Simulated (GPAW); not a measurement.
**Bands by layer and vacuum level of bilayer T-TiS2**

How far below the vacuum do the levels of bilayer T-TiS2 lie, and where along the normal do they sit?

Main program and level: GPAW 26.7.0; DFT, PBE, PAW datasets of GPAW, plane waves, scalar-relativistic.

Report form: the programs' logs are mostly left out.

## Step 1: The starting structure

It takes space group P3m1 (No. 156, trigonal). The conventional cell has a = 3.426 Å, b = 3.426 Å, c = 18.052 Å, α = 90.00°, β = 90.00°, γ = 120.00°. Nearest to Ti lie 6 S at 2.42 to 2.43 Å. Ti has 6 S at 2.42 to 2.43 Å nearest. Ti has 6 S at 2.42 Å nearest. Nearest to S lie 3 Ti at 2.42 Å. S has 3 Ti at 2.43 Å nearest. Farther neighbours and most contacts between anions are not listed.

Structure file:

```
Ti S
1.0
     3.42574    0.00000    0.00000
    -1.71287    2.96678    0.00000
     0.00000    0.00000   18.05176
Ti S
3 6
Direct
  0.33333 0.66667 0.16314
  0.33333 0.66667 0.83708
  0.33333 0.66667 0.49979
  0.00000 0.00000 0.42209
  0.00000 0.00000 0.08559
  0.00000 0.00000 0.75928
  0.66667 0.33333 0.24088
  0.66667 0.33333 0.91468
  0.66667 0.33333 0.57746
```

## Step 2: The crystal that the slab is cut from

The crystal itself, as given and without relaxation, is the reference for what the surface changes.

Contents of run.py:

```python
import json
import numpy as np
from ase import Atoms
from ase.parallel import paropen
from gpaw import GPAW, PW, FermiDirac, Mixer, MixerDif, setup_paths

atoms = Atoms(['Ti', 'Ti', 'Ti', 'S', 'S', 'S', 'S', 'S', 'S'],
              cell=[[3.425742, 0.0, 0.0], [-1.712871, 2.966779, 0.0], [0.0, 0.0, 18.051764]],
              scaled_positions=[[0.333333, 0.666667, 0.163141], [0.333333, 0.666667, 0.837082], [0.333333, 0.666667, 0.499788], [0.0, 0.0, 0.422094], [0.0, 0.0, 0.085595], [0.0, 0.0, 0.759284], [0.666667, 0.333333, 0.240879], [0.666667, 0.333333, 0.914682], [0.666667, 0.333333, 0.577455]],
              pbc=(True, True, True))
params = dict(mode=PW(420),
              xc='PBE',
              kpts={'size': (12, 12, 4), 'gamma': True},
              occupations=FermiDirac(0.05),
              nbands=-12,
              maxiter=200,
              txt='gs.txt')
atoms.calc = calc = GPAW(**params)
atoms.get_potential_energy()
ef = calc.get_fermi_level()
nk, ns = len(calc.get_ibz_k_points()), calc.get_number_of_spins()
out = dict(free=atoms.get_potential_energy(force_consistent=True), ef=ef, nel=calc.get_number_of_electrons(), cell=atoms.cell[:], frac=atoms.get_scaled_positions(wrap=False),
           eig=[[calc.get_eigenvalues(k, s) for k in range(nk)] for s in range(ns)], forces=atoms.get_forces(apply_constraint=False))
out['site_potential'] = calc.get_atomic_electrostatic_potentials()
dense = calc.fixed_density(kpts={'size': (18, 18, 4), 'gamma': True}, txt='dos.txt')
out['eig_dense'] = [[dense.get_eigenvalues(k, s) for k in range(len(dense.get_ibz_k_points()))] for s in range(ns)]
dos = dense.dos(shift_fermi_level=False)
e = ef + np.arange(-30, 12, 0.05)
out['e'], out['dos'] = e - ef, dos.raw_dos(e, width=0.1)
with paropen('out.json', 'w') as f:
    json.dump(out, f, default=lambda a: a.tolist())
```

Launch:

```console
$ OMP_NUM_THREADS=1 mpirun -n 4 gpaw python run.py > run.log
```

Wall time 15 min (4 MPI ranks of Arm Neoverse V1, shared host).

The run was cut off at its time limit.

## Step 3: Relaxing the atoms

System of this step: TiS2. The cell holds 6 atoms: 4 S and 2 Ti. Its edges and angles: a = 3.426 Å, b = 3.426 Å, c = 23.879 Å, α = 90.0°, β = 90.0°, γ = 120.0°. It derives from TiS2. How the cell was made: sheets cut from a layered crystal; 2 sheets. Regions: L1, 1 atom (1 S); L2, 1 atom (1 Ti); L3, 1 atom (1 S); rest, 3 atoms (2 S and 1 Ti). Vacuum lies along c.

Levels and vacuum steps follow bond lengths, so the atoms are relaxed first.

Contents of run.py:

```python
import json
import numpy as np
from ase import Atoms
from ase.parallel import paropen
from gpaw import GPAW, PW, FermiDirac, Mixer, MixerDif, setup_paths
from ase.constraints import FixAtoms
from ase.optimize import BFGS

atoms = Atoms(['S', 'Ti', 'S', 'S', 'Ti', 'S'],
              cell=[[3.425742, 0.0, 0.0], [-1.712871, 2.966779, 0.0], [0.0, 0.0, 23.878947]],
              scaled_positions=[[0.666667, 0.333333, 0.685916], [0.333333, 0.666667, 0.627202], [0.0, 0.0, 0.568468], [0.666667, 0.333333, 0.431475], [0.333333, 0.666667, 0.372707], [0.0, 0.0, 0.314084]],
              pbc=(True, True, True))
params = dict(mode=PW(420),
              xc='PBE',
              kpts={'size': (12, 12, 1), 'gamma': True},
              occupations=FermiDirac(0.05),
              nbands=-8,
              maxiter=200,
              txt='gs.txt',
              mixer=Mixer(0.05, 8, 80))
atoms.calc = calc = GPAW(**params)
opt = BFGS(atoms, trajectory='relax.traj', logfile='relax.log')
done = opt.run(fmax=0.03, steps=45)
atoms.get_potential_energy()
ef = calc.get_fermi_level()
nk, ns = len(calc.get_ibz_k_points()), calc.get_number_of_spins()
out = dict(free=atoms.get_potential_energy(force_consistent=True), ef=ef, nel=calc.get_number_of_electrons(), cell=atoms.cell[:], frac=atoms.get_scaled_positions(wrap=False),
           eig=[[calc.get_eigenvalues(k, s) for k in range(nk)] for s in range(ns)], forces=atoms.get_forces(apply_constraint=False), done=bool(done))
out['v'] = calc.get_electrostatic_potential().mean(axis=(0, 1))
with paropen('out.json', 'w') as f:
    json.dump(out, f, default=lambda a: a.tolist())
```

Run time: 11 min. Hardware: 4 MPI ranks.

Step by step:

| step | energy less that of the first step (eV) | largest force (eV/Å) |
| --- | --- | --- |
| 1 | 0.0000 | 0.2355 |
| 2 | -0.0019 | 0.1888 |
| 3 | -0.0057 | 0.0354 |
| 4 | -0.0057 | 0.0308 |
| 5 | -0.0057 | 0.0344 |
| 6 | 0.0351 | 0.9334 |
| 7 | -0.0058 | 0.0312 |
| 8 | -0.0058 | 0.0309 |
| 9 | -0.0058 | 0.0256 |

The atoms that moved most (Å):

| atom | dx | dy | dz | length |
| --- | --- | --- | --- | --- |
| S6 | 0.000 | 0.000 | -0.020 | 0.020 |
| S1 | 0.000 | 0.000 | 0.019 | 0.019 |
| S4 | 0.000 | 0.000 | 0.012 | 0.012 |
| S3 | 0.000 | 0.000 | -0.012 | 0.012 |

The relaxed structure:

```cif
data_structure
_symmetry_space_group_name_H-M 'P 1'
_symmetry_Int_Tables_number 1
_cell_length_a 3.4257
_cell_length_b 3.4257
_cell_length_c 23.8789
_cell_angle_alpha 90.000
_cell_angle_beta 90.000
_cell_angle_gamma 120.000
_cell_volume 242.69
loop_
_atom_site_label
_atom_site_type_symbol
_atom_site_fract_x
_atom_site_fract_y
_atom_site_fract_z
_atom_site_occupancy
S1 S 0.66667 0.33333 0.68670 1
Ti2 Ti 0.33333 0.66667 0.62730 1
S3 S 0.00000 0.00000 0.56798 1
S4 S 0.66667 0.33333 0.43197 1
Ti5 Ti 0.33333 0.66667 0.37263 1
S6 S 0.00000 0.00000 0.31325 1
```

Numbers from this step:

```yaml
free_energy: -37.38 eV
fermi_energy: -0.3042 eV
work_function_upper_face: 5.829 eV
work_function_lower_face: 5.829 eV
```

The relaxation ends 1.0 meV an atom lower, with a reported largest force of 0.026 eV/Å.

## Step 4: Bands by layer

The main run: bands along the zone's path, each state's share in the top and middle regions, the DOS and the planar potential.

Contents of run.py:

```python
import json
import numpy as np
from ase import Atoms
from ase.parallel import paropen
from gpaw import GPAW, PW, FermiDirac, Mixer, MixerDif, setup_paths

atoms = Atoms(['S', 'Ti', 'S', 'S', 'Ti', 'S'],
              cell=[[3.425742, 0.0, 0.0], [-1.712871, 2.966779, 0.0], [0.0, 0.0, 23.878947]],
              scaled_positions=[[0.666667, 0.333333, 0.686698], [0.333333, 0.666667, 0.627298], [0.0, -0.0, 0.56798], [0.666667, 0.333333, 0.431968], [0.333333, 0.666667, 0.372628], [0.0, -0.0, 0.313255]],
              pbc=(True, True, True))
params = dict(mode=PW(420),
              xc='PBE',
              kpts={'size': (12, 12, 1), 'gamma': True},
              occupations=FermiDirac(0.05),
              nbands=-8,
              maxiter=200,
              txt='gs.txt',
              mixer=Mixer(0.05, 8, 80))
atoms.calc = calc = GPAW(**params)
atoms.get_potential_energy()
ef = calc.get_fermi_level()
nk, ns = len(calc.get_ibz_k_points()), calc.get_number_of_spins()
out = dict(free=atoms.get_potential_energy(force_consistent=True), ef=ef, nel=calc.get_number_of_electrons(), cell=atoms.cell[:], frac=atoms.get_scaled_positions(wrap=False),
           eig=[[calc.get_eigenvalues(k, s) for k in range(nk)] for s in range(ns)], forces=atoms.get_forces(apply_constraint=False))
out['v'] = calc.get_electrostatic_potential().mean(axis=(0, 1))
out['site_potential'] = calc.get_atomic_electrostatic_potentials()
dos = calc.dos(shift_fermi_level=False)
e = ef + np.arange(-30, 12, 0.05)
out['e'], out['dos'] = e - ef, dos.raw_dos(e, width=0.15)
kpts = [[0.333333, 0.333333, 0.0], [0.316667, 0.316667, 0.0], [0.3, 0.3, 0.0], [0.283333, 0.283333, 0.0], ..., [0.35, 0.3, 0.0]]  # list cut here
bands = calc.fixed_density(kpts=kpts, symmetry='off', txt='bands.txt', convergence={'bands': -2})
out['band_e'] = [[bands.get_eigenvalues(k, s) for k in range(len(kpts))] for s in range(ns)]
bands.write('bands.gpw', mode='all')
with paropen('out.json', 'w') as f:
    json.dump(out, f, default=lambda a: a.tolist())
```

Run time: 2.9 min. Hardware: 4 MPI ranks.

Numbers from this step:

| Property | Result |
| --- | --- |
| Fermi energy | -0.3053 eV |
| work function, upper face | 5.832 eV |
| work function, lower face | 5.832 eV |
| DOS at the Fermi level | 0.713 states/eV/cell |

A(k,E), total over k along the path and E. Zero: Fermi level.

Ten even steps from '0' (0.0 eV⁻¹) to '9' (8.7 eV⁻¹), each cell a mean:
```
555434445434334553211122211245
112344444685246410000000013321
000000000115962234432111231000
000000000004851000012333200000
000000001145145210000000000000
000000233662225564200000000000
000024225520002525675433100000
001330142102221120023433542000
354113332000000021000122255543
977666433322322346444444434689
123663342256665212433555567521
014112323310001331232000000320
441125653100000035543222222144
987774222222222222342222223369
012100000222222210013200001430
000000000000000000000243443000
000000000000000000000000000000
000000000000000000000000000000
000000000000000000000000000000
000000000000000000000000000000
000000000000000000000000000000
000000000000000000000000000000
```
Columns: k along the path (Å⁻¹) from 0 to 2.89; rows upwards: E (eV) from -7.7 to 1.40.

A(k,E), top over k along the path and E. Zero: Fermi level.

Values in eV⁻¹, 12 rows by 16 columns, each cell a mean:
```
1.28 1.38 1.50 1.57 1.63 1.74 1.04 1.41 1.36 0.73 0.43 0.49 0.58 0.56 1.04 1.25
0.08 0.09 0.14 0.26 0.35 0.68 2.32 1.33 0.79 0.87 0.86 0.82 0.81 0.80 0.22 0.08
0.04 0.04 0.05 0.18 0.45 1.24 0.93 1.38 0.86 0.33 0.12 0.13 0.15 0.07 0.04 0.04
0.05 0.10 0.58 0.68 1.12 0.97 0.45 0.61 1.05 1.20 1.28 0.93 0.78 0.26 0.07 0.05
1.02 0.89 0.54 0.93 0.74 0.16 0.37 0.23 0.46 0.28 0.30 0.67 0.82 1.33 1.17 1.04
1.29 1.63 1.73 1.07 0.87 1.29 1.62 1.52 0.96 1.29 1.14 1.44 1.51 1.53 1.57 1.28
0.65 0.63 0.66 1.37 1.07 0.45 0.12 0.22 0.85 1.16 1.08 0.45 0.31 0.30 0.51 0.67
1.59 1.37 1.18 0.57 0.62 0.69 0.54 0.62 0.72 0.61 0.86 0.62 0.54 0.59 0.91 1.57
0.07 0.08 0.05 0.04 0.05 0.16 0.33 0.25 0.08 0.04 0.08 0.60 0.70 0.70 0.47 0.08
0.02 0.02 0.02 0.02 0.02 0.02 0.02 0.02 0.02 0.02 0.02 0.03 0.06 0.04 0.03 0.02
0.01 0.01 0.01 0.01 0.01 0.01 0.01 0.01 0.01 0.01 0.01 0.01 0.01 0.01 0.01 0.01
0.01 0.01 0.01 0.01 0.01 0.01 0.01 0.01 0.01 0.01 0.01 0.01 0.01 0.01 0.01 0.01
```
Columns: k along the path (Å⁻¹) from 0 to 2.89; rows upwards: E (eV) from -7.7 to 1.40.

A(k,E), middle over k along the path and E. Zero: Fermi level.

Ten even steps from '0' (0.00 eV⁻¹) to '9' (3.03 eV⁻¹), each cell a mean:
```
112222233323232332100000000011
000112222342124210000000002100
000000000002331122221100120000
000000000004960000001122100000
000000001145145210000000000000
000000233562225554200000000000
000024225620002535675443100000
001430132101211120023433542000
344113332000000021000122255443
976565432222222236333444334689
123663331234444212433444567521
014112212210000221221000000320
441115432000000023443222221144
976774222111111122332222223369
012100000121112210013200001430
000000000000000000000243343000
000000000000000000000000000000
000000000000000000000000000000
000000000000000000000000000000
000000000000000000000000000000
000000000000000000000000000000
000000000000000000000000000000
```
Columns: k along the path (Å⁻¹) from 0 to 2.89; rows upwards: E (eV) from -7.7 to 1.40.

Peaks of A(k,E) at the labelled points: for each region the eleven nearest the zero at most, each over 6 % of that point's highest, and the highest may be left out; weight and spread sum the levels within three half widths or 0.3 eV, so near peaks share levels. Peaks of the spectral function, the first 40 of 66 rows:

| point | weight on | E (eV) | A (1/eV) | weight near the peak | rms spread of levels (eV) |
| --- | --- | --- | --- | --- | --- |
| K | total | -4.08 | 15.97 | 6 | 0.079 |
| K | total | -2.68 | 5.895 | 4 | 0.105 |
| K | total | -2.44 | 12.41 | 6 | 0.132 |
| K | total | -2.32 | 11.19 | 5 | 0.083 |
| K | total | 1.1 | 8.314 | 2 | 0.003 |
| K | top | -4.08 | 5.153 | 1.803 | 0.074 |
| K | top | -2.68 | 1.72 | 1.162 | 0.106 |
| K | top | -2.42 | 3.852 | 1.876 | 0.132 |
| K | top | -2.32 | 3.795 | 1.586 | 0.081 |
| K | top | 1.1 | 3.513 | 0.847 | 0.003 |
| K | middle | -4.16 | 5.154 | 2.064 | 0.084 |
| K | middle | -2.68 | 2.241 | 1.512 | 0.104 |
| K | middle | -2.44 | 4.255 | 2.024 | 0.131 |
| K | middle | 1.1 | 0.753 | 0.175 | 0.003 |
| Γ | total | -4.78 | 4.128 | 1 | 0 |
| Γ | total | -4.3 | 4.103 | 1 | 0 |
| Γ | total | -2.76 | 15.94 | 4 | 0.004 |
| Γ | total | -1.74 | 4.133 | 1 | 0 |
| Γ | total | -0.92 | 4.228 | 1 | 0 |
| Γ | total | 0 | 15.56 | 4 | 0.018 |
| Γ | total | 0.46 | 16.4 | 4 | 0.002 |
| Γ | total | 1.02 | 4.701 | 2 | 0.127 |
| Γ | total | 1.28 | 4.564 | 2 | 0.127 |
| Γ | top | -4.78 | 1.327 | 0.32 | 0 |
| Γ | top | -4.3 | 1.549 | 0.38 | 0 |
| Γ | top | -2.76 | 5.619 | 1.41 | 0.004 |
| Γ | top | -1.74 | 1.317 | 0.318 | 0 |
| Γ | top | -0.92 | 1.345 | 0.318 | 0 |
| Γ | top | 0 | 4.311 | 1.087 | 0.018 |
| Γ | top | 0.46 | 6.918 | 1.707 | 0.002 |
| Γ | top | 1.02 | 1.643 | 0.649 | 0.127 |
| Γ | top | 1.28 | 1.401 | 0.649 | 0.127 |
| Γ | middle | -4.78 | 1.327 | 0.325 | 0 |
| Γ | middle | -4.3 | 0.928 | 0.223 | 0 |
| Γ | middle | -2.76 | 3.81 | 0.955 | 0.004 |
| Γ | middle | -1.74 | 1.267 | 0.309 | 0 |
| Γ | middle | -0.92 | 1.28 | 0.303 | 0 |
| Γ | middle | 0 | 6.243 | 1.649 | 0.018 |
| Γ | middle | 0.46 | 1.618 | 0.353 | 0.002 |
| Γ | middle | 1.04 | 1.068 | 0.542 | 0.125 |

From the Fermi level. The planar mean, electrostatic potential by z:

z (Å), planar mean, electrostatic potential (eV) and a bar from the least value:
```
      0.0        5.8 ##############################
      0.5        5.8 ##############################
      1.0        5.8 ##############################
      1.5        5.8 ##############################
      2.0        5.8 ##############################
      2.5        5.8 ##############################
      3.0        5.8 ##############################
      3.5        5.8 ##############################
      4.0        5.8 ##############################
      4.5        5.8 ##############################
      5.0        5.8 ##############################
      5.5        5.7 ##############################
      6.0        5.4 #############################
      6.5        3.8 ###########################
      7.0       -3.3 #################
      7.5      -15.4 
      8.0       -6.4 #############
      8.5       -9.0 #########
      9.0      -13.7 ##
      9.5       -6.2 #############
     10.0      -10.2 #######
     10.5      -12.2 #####
     11.0        0.7 #######################
     11.5        4.7 ############################
     12.0        5.3 #############################
     12.5        4.2 ############################
     13.0       -1.4 ####################
     13.5      -14.9 #
     14.0       -7.6 ###########
     14.5       -7.7 ###########
     15.0      -14.2 ##
     15.5       -7.0 ############
     16.0       -8.3 ##########
     16.5      -14.3 ##
     17.0       -0.6 #####################
     17.5        4.5 ############################
     18.0        5.6 ##############################
     18.5        5.8 ##############################
     19.0        5.8 ##############################
     19.5        5.8 ##############################
     20.0        5.8 ##############################
     20.5        5.8 ##############################
     21.0        5.8 ##############################
     21.5        5.8 ##############################
     22.0        5.8 ##############################
     22.5        5.8 ##############################
     23.0        5.8 ##############################
     23.5        5.8 ##############################
```

The DOS has structure finer than the step of the table below, so its rows give means over 0.5 eV, whole bins alone (the curve runs from -14.8 to 2.35 eV). Peaks (eV: height): -11.95: 13.5, -4.05: 9.49, -2.75: 15.7, -1.75: 6.87, 0.75: 6.04, 1.55: 12.8.

Table of DOS by E, zero at the Fermi level; means over each step:

E (eV), DOS (states/eV/cell) and a bar:
```
    -14.5        0.0 
    -14.0        0.0 
    -13.5        0.7 ##
    -13.0        1.5 ####
    -12.5        2.9 ########
    -12.0       10.2 #############################
    -11.5        0.8 ##
    -11.0        0.0 
    -10.5        0.0 
    -10.0        0.0 
     -9.5        0.0 
     -9.0        0.0 
     -8.5        0.0 
     -8.0        0.0 
     -7.5        0.0 
     -7.0        0.0 
     -6.5        0.0 
     -6.0        0.0 
     -5.5        0.1 
     -5.0        1.7 #####
     -4.5        3.8 ###########
     -4.0        7.8 ######################
     -3.5        3.6 ##########
     -3.0        7.5 #####################
     -2.5        8.8 #########################
     -2.0        4.6 #############
     -1.5        5.7 ################
     -1.0        3.2 #########
     -0.5        1.2 ###
      0.0        0.9 ###
      0.5        4.6 #############
      1.0        4.3 ############
      1.5       10.7 ##############################
      2.0        3.6 ##########
```

Electrostatic potential energy averaged over the atom's compensation charge by atom:

| atom | electrostatic potential energy averaged over the atom's compensation charge (eV) |
| --- | --- |
| S1 | -187 |
| Ti2 | -82 |
| S3 | -187 |
| S4 | -187 |
| Ti5 | -82 |
| S6 | -187 |

States with weight above 0.08 nearest the zero at K of the zone, within the window kept, -5.2 to 1.4 eV (levels that the program groups as degenerate share a row):

| E (eV) | weight, total | weight, top | weight, middle |
| --- | --- | --- | --- |
| -4.08 | 1.00 | 0.08 | 0.18 |
| -4.08 | 1.00 | 0.71 | 0.18 |
| -4.05 | 1.00 | 0.26 | 0.43 |
| -3.94 | 1.00 | 0.31 | 0.34 |
| -2.69 | 1.00 | 0.29 | 0.39 |
| -2.52 | 1.00 | 0.25 | 0.45 |
| -2.43 | 2.00 | 0.62 | 0.67 |
| -2.31 | 2.00 | 0.71 | 0.51 |
| 1.10 | 1.00 | 0.38 | 0.09 |
| 1.11 | 1.00 | 0.47 | 0.09 |

States with weight above 0.08 nearest the zero at Γ of the zone, within the window kept, -5.2 to 1.4 eV (levels that the program groups as degenerate share a row):

| E (eV) | weight, total | weight, top | weight, middle |
| --- | --- | --- | --- |
| -2.76 | 2.00 | 0.63 | 0.48 |
| -2.75 | 2.00 | 0.78 | 0.47 |
| -1.73 | 1.00 | 0.32 | 0.31 |
| -0.92 | 1.00 | 0.32 | 0.30 |
| -0.03 | 2.00 | 0.53 | 0.83 |
| 0.01 | 2.00 | 0.56 | 0.82 |
| 0.45 | 2.00 | 0.73 | 0.17 |
| 0.46 | 2.00 | 0.97 | 0.18 |
| 1.03 | 1.00 | 0.35 | 0.23 |
| 1.28 | 1.00 | 0.30 | 0.32 |

States with weight above 0.08 nearest the zero at M of the zone, within the window kept, -5.2 to 1.4 eV (levels that the program groups as degenerate share a row):

| E (eV) | weight, total | weight, top | weight, middle |
| --- | --- | --- | --- |
| -2.81 | 1.00 | 0.35 | 0.22 |
| -2.80 | 1.00 | 0.31 | 0.39 |
| -2.72 | 1.00 | 0.30 | 0.33 |
| -2.68 | 1.00 | 0.33 | 0.29 |
| -2.09 | 1.00 | 0.34 | 0.28 |
| -1.69 | 1.00 | 0.31 | 0.34 |
| -1.44 | 1.00 | 0.29 | 0.37 |
| -1.37 | 1.00 | 0.29 | 0.38 |
| 0.06 | 1.00 | 0.37 | 0.19 |
| 0.16 | 1.00 | 0.34 | 0.26 |

The largest force component on a free atom is 0.029 eV/Å, so the atoms are at rest for these settings too.

## Step 5: Outcome

```yaml
work_function: 5.83 eV
```

In words: The Fermi level of bilayer T-TiS2 lies 5.83 eV below the vacuum. The run has no spin polarisation and ends without a clear gap; magnetic or distorted states weren't searched for. The structure comes from a computed Materials Project entry, not from a measurement. The in-plane lattice is the parent's, not this functional's own. Runs of this task that aren't shown: a run on the same cell and settings as one shown (GPAW). Small or evenly spaced maxima in the DOS and spectra can be ripples of the k-mesh.

[Logs are printed without paths, hosts, clocks, repeated set-up lines and the standing remarks that a program may print on its own settings, such as how far it seeks lower states.]

[Hosts, paths, dates, database ids (printed as entryN), source tags and the programs' standing remarks are cut or masked in the printed files.]

[Maps of the electrostatic potential energy from the unnamed code leave out the sawtooth potential of an applied field or a dipole correction, so their vacuum need not be flat; work functions include it.]
